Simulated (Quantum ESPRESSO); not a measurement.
Consider AlBiO3 (R3c).

```cif
data_structure
_symmetry_space_group_name_H-M 'P 1'
_symmetry_Int_Tables_number 1
_cell_length_a 5.4372
_cell_length_b 5.4372
_cell_length_c 5.4372
_cell_angle_alpha 59.250
_cell_angle_beta 59.250
_cell_angle_gamma 59.250
_cell_volume 111.72
loop_
_atom_site_label
_atom_site_type_symbol
_atom_site_fract_x
_atom_site_fract_y
_atom_site_fract_z
_atom_site_occupancy
Bi1 Bi 0.50000 0.50000 0.50000 1
Bi2 Bi 0.00000 0.00000 0.00000 1
Al3 Al 0.27780 0.27780 0.27780 1
Al4 Al 0.77780 0.77780 0.77780 1
O5 O 0.06460 0.55180 0.00930 1
O6 O 0.55180 0.00930 0.06460 1
O7 O 0.00930 0.06460 0.55180 1
O8 O 0.50930 0.05180 0.56460 1
O9 O 0.56460 0.50930 0.05180 1
O10 O 0.05180 0.56460 0.50930 1
```

Absorber: atom 5, with 1 Al at 1.85 Å, 1 Al at 2.00 Å and 1 Bi at 2.25 Å (distorted T-shaped, site symmetry 1). Method: Quantum ESPRESSO XSpectra, PBEsol, full core hole (charged cell), 10-atom cell with 5.4 Å between holes, 6×6×6 k points, dipole transitions, Lorentzian half width 0.3 eV up to 4 eV, rising linearly to 2.5 eV at 25 eV (counted from xe0, 1.5 eV below the zero used here), without spin-orbit coupling.

Q: What does the O K edge look like?

Main maxima up to 24 eV above the zero (height): 1.9 eV (1.91), 6.7 eV (1.26), 9.4 eV (1.79) and 19.8 eV (0.69). A K edge sees empty p states on the absorber. The total-energy difference plus the lowest empty eigenvalue puts the zero at 536.99 eV. One term is added: -8.91 eV, since the hole is spin-paired here and a spin-polarised one costs that much less in the free atom (computed apart). The photon energy is then 528.08 eV. The functional and the charged cell's background leave an error in such absolute values: in the free atom PBEsol prices this hole 2.1 eV below PBE (computed apart), and PBE is itself good to a few eV.

The O K spectrum (energy from the lowest empty level; intensity scaled to a mean of 1 over the first 20 eV; the points at xe0, where the cut of filled states can leave a spike, are interpolated; polarised curves are means over the symmetry-equivalent atoms):

| E (eV) | isotropic | ε ⊥ c | ε ∥ c |
| --- | --- | --- | --- |
| -2.0 | 0.05 | 0.04 | 0.05 |
| -1.5 | 0.06 | 0.06 | 0.07 |
| -1.0 | 0.08 | 0.08 | 0.09 |
| -0.5 | 0.13 | 0.12 | 0.15 |
| 0.0 | 0.27 | 0.24 | 0.31 |
| 0.5 | 0.67 | 0.60 | 0.81 |
| 1.0 | 1.13 | 1.06 | 1.25 |
| 1.5 | 1.60 | 1.52 | 1.77 |
| 2.0 | 1.89 | 1.79 | 2.10 |
| 2.5 | 1.17 | 1.11 | 1.27 |
| 3.0 | 0.74 | 0.71 | 0.79 |
| 3.5 | 0.59 | 0.58 | 0.61 |
| 4.0 | 0.50 | 0.47 | 0.54 |
| 4.5 | 0.56 | 0.52 | 0.63 |
| 5.0 | 0.73 | 0.68 | 0.82 |
| 5.5 | 0.91 | 0.85 | 1.01 |
| 6.0 | 1.09 | 1.05 | 1.18 |
| 6.5 | 1.24 | 1.22 | 1.29 |
| 7.0 | 1.24 | 1.23 | 1.28 |
| 7.5 | 1.25 | 1.22 | 1.29 |
| 8.0 | 1.42 | 1.39 | 1.48 |
| 8.5 | 1.62 | 1.59 | 1.68 |
| 9.0 | 1.76 | 1.74 | 1.78 |
| 9.5 | 1.78 | 1.79 | 1.77 |
| 10.0 | 1.67 | 1.70 | 1.60 |
| 10.5 | 1.48 | 1.53 | 1.40 |
| 11.0 | 1.33 | 1.37 | 1.24 |
| 11.5 | 1.20 | 1.24 | 1.12 |
| 12.0 | 1.09 | 1.13 | 1.02 |
| 12.5 | 0.99 | 1.03 | 0.93 |
| 13.0 | 0.91 | 0.94 | 0.84 |
| 13.5 | 0.83 | 0.86 | 0.76 |
| 14.0 | 0.76 | 0.79 | 0.70 |
| 14.5 | 0.71 | 0.74 | 0.65 |
| 15.0 | 0.68 | 0.71 | 0.62 |
| 15.5 | 0.66 | 0.69 | 0.61 |
| 16.0 | 0.66 | 0.68 | 0.61 |
| 16.5 | 0.66 | 0.68 | 0.61 |
| 17.0 | 0.66 | 0.69 | 0.61 |
| 17.5 | 0.67 | 0.70 | 0.62 |
| 18.0 | 0.68 | 0.71 | 0.63 |
| 18.5 | 0.69 | 0.71 | 0.64 |
| 19.0 | 0.69 | 0.71 | 0.65 |
| 19.5 | 0.69 | 0.71 | 0.66 |
| 20.0 | 0.69 | 0.71 | 0.66 |
| 20.5 | 0.69 | 0.70 | 0.67 |
| 21.0 | 0.69 | 0.70 | 0.66 |
| 21.5 | 0.68 | 0.69 | 0.66 |
| 22.0 | 0.68 | 0.68 | 0.66 |
| 22.5 | 0.68 | 0.68 | 0.67 |
| 23.0 | 0.67 | 0.68 | 0.67 |
| 23.5 | 0.67 | 0.67 | 0.68 |
| 24.0 | 0.67 | 0.66 | 0.68 |
| 24.5 | 0.67 | 0.65 | 0.69 |
| 25.0 | 0.66 | 0.64 | 0.70 |
| 25.5 | 0.65 | 0.63 | 0.70 |
| 26.0 | 0.65 | 0.62 | 0.70 |
| 26.5 | 0.64 | 0.61 | 0.70 |
| 27.0 | 0.64 | 0.61 | 0.70 |
| 27.5 | 0.64 | 0.61 | 0.70 |
| 28.0 | 0.64 | 0.61 | 0.70 |
| 28.5 | 0.64 | 0.62 | 0.70 |
| 29.0 | 0.64 | 0.62 | 0.70 |
| 29.5 | 0.64 | 0.61 | 0.69 |
| 30.0 | 0.63 | 0.61 | 0.68 |
| 30.5 | 0.62 | 0.60 | 0.67 |
| 31.0 | 0.61 | 0.58 | 0.65 |
| 31.5 | 0.59 | 0.57 | 0.63 |
| 32.0 | 0.58 | 0.56 | 0.61 |

The holes are only 5.4 Å apart, so the shape is probably not converged with cell size; no larger cell was run here. The structure is a published determination, not relaxed.

Run times and hardware (PBEsol, AlBiO3, 10 atoms, cutoff 50 Ry), on shared hosts:

| program | run | k-mesh | core hole | hardware | wall time |
| --- | --- | --- | --- | --- | --- |
| Quantum ESPRESSO's pw.x | SCF | 6×6×6 | – | 4 MPI ranks of Intel Xeon 6975P-C (Granite Rapids) | 1.9 min |
| Quantum ESPRESSO's pw.x | SCF | 5×5×5 | FCH | 4 MPI ranks of Intel Xeon 6975P-C (Granite Rapids) | 64 s |
| Quantum ESPRESSO's xspectra.x | a stored spectrum broadened anew | 6×6×6 | FCH | 1 thread of Intel Xeon 6975P-C (Granite Rapids) | 7.8 s |

Each time is that of one step. Some steps read the files of earlier runs, which need not all be listed here.

[Banner, clock and machine lines of the logs are left out without a mark of their own.]

[Logs are printed without paths, hosts, clocks, repeated set-up lines and the standing remarks that a program may print on its own settings, such as how far it seeks lower states.]

[Hosts, paths, dates, database ids (printed as entryN), source tags and the programs' standing remarks are cut or masked in the printed files.]

[Lists of maxima count a maximum above −3 eV only where it reaches 4 % of the highest in the window and stands out from its surroundings by 2 % of it (1.5 % where it reaches 55 %); shoulders and weaker maxima are passed over, and of the rest the first, up to two pre-edge ones and the few strongest are named.]

[This study's Quantum ESPRESSO runs used version 7.5.]
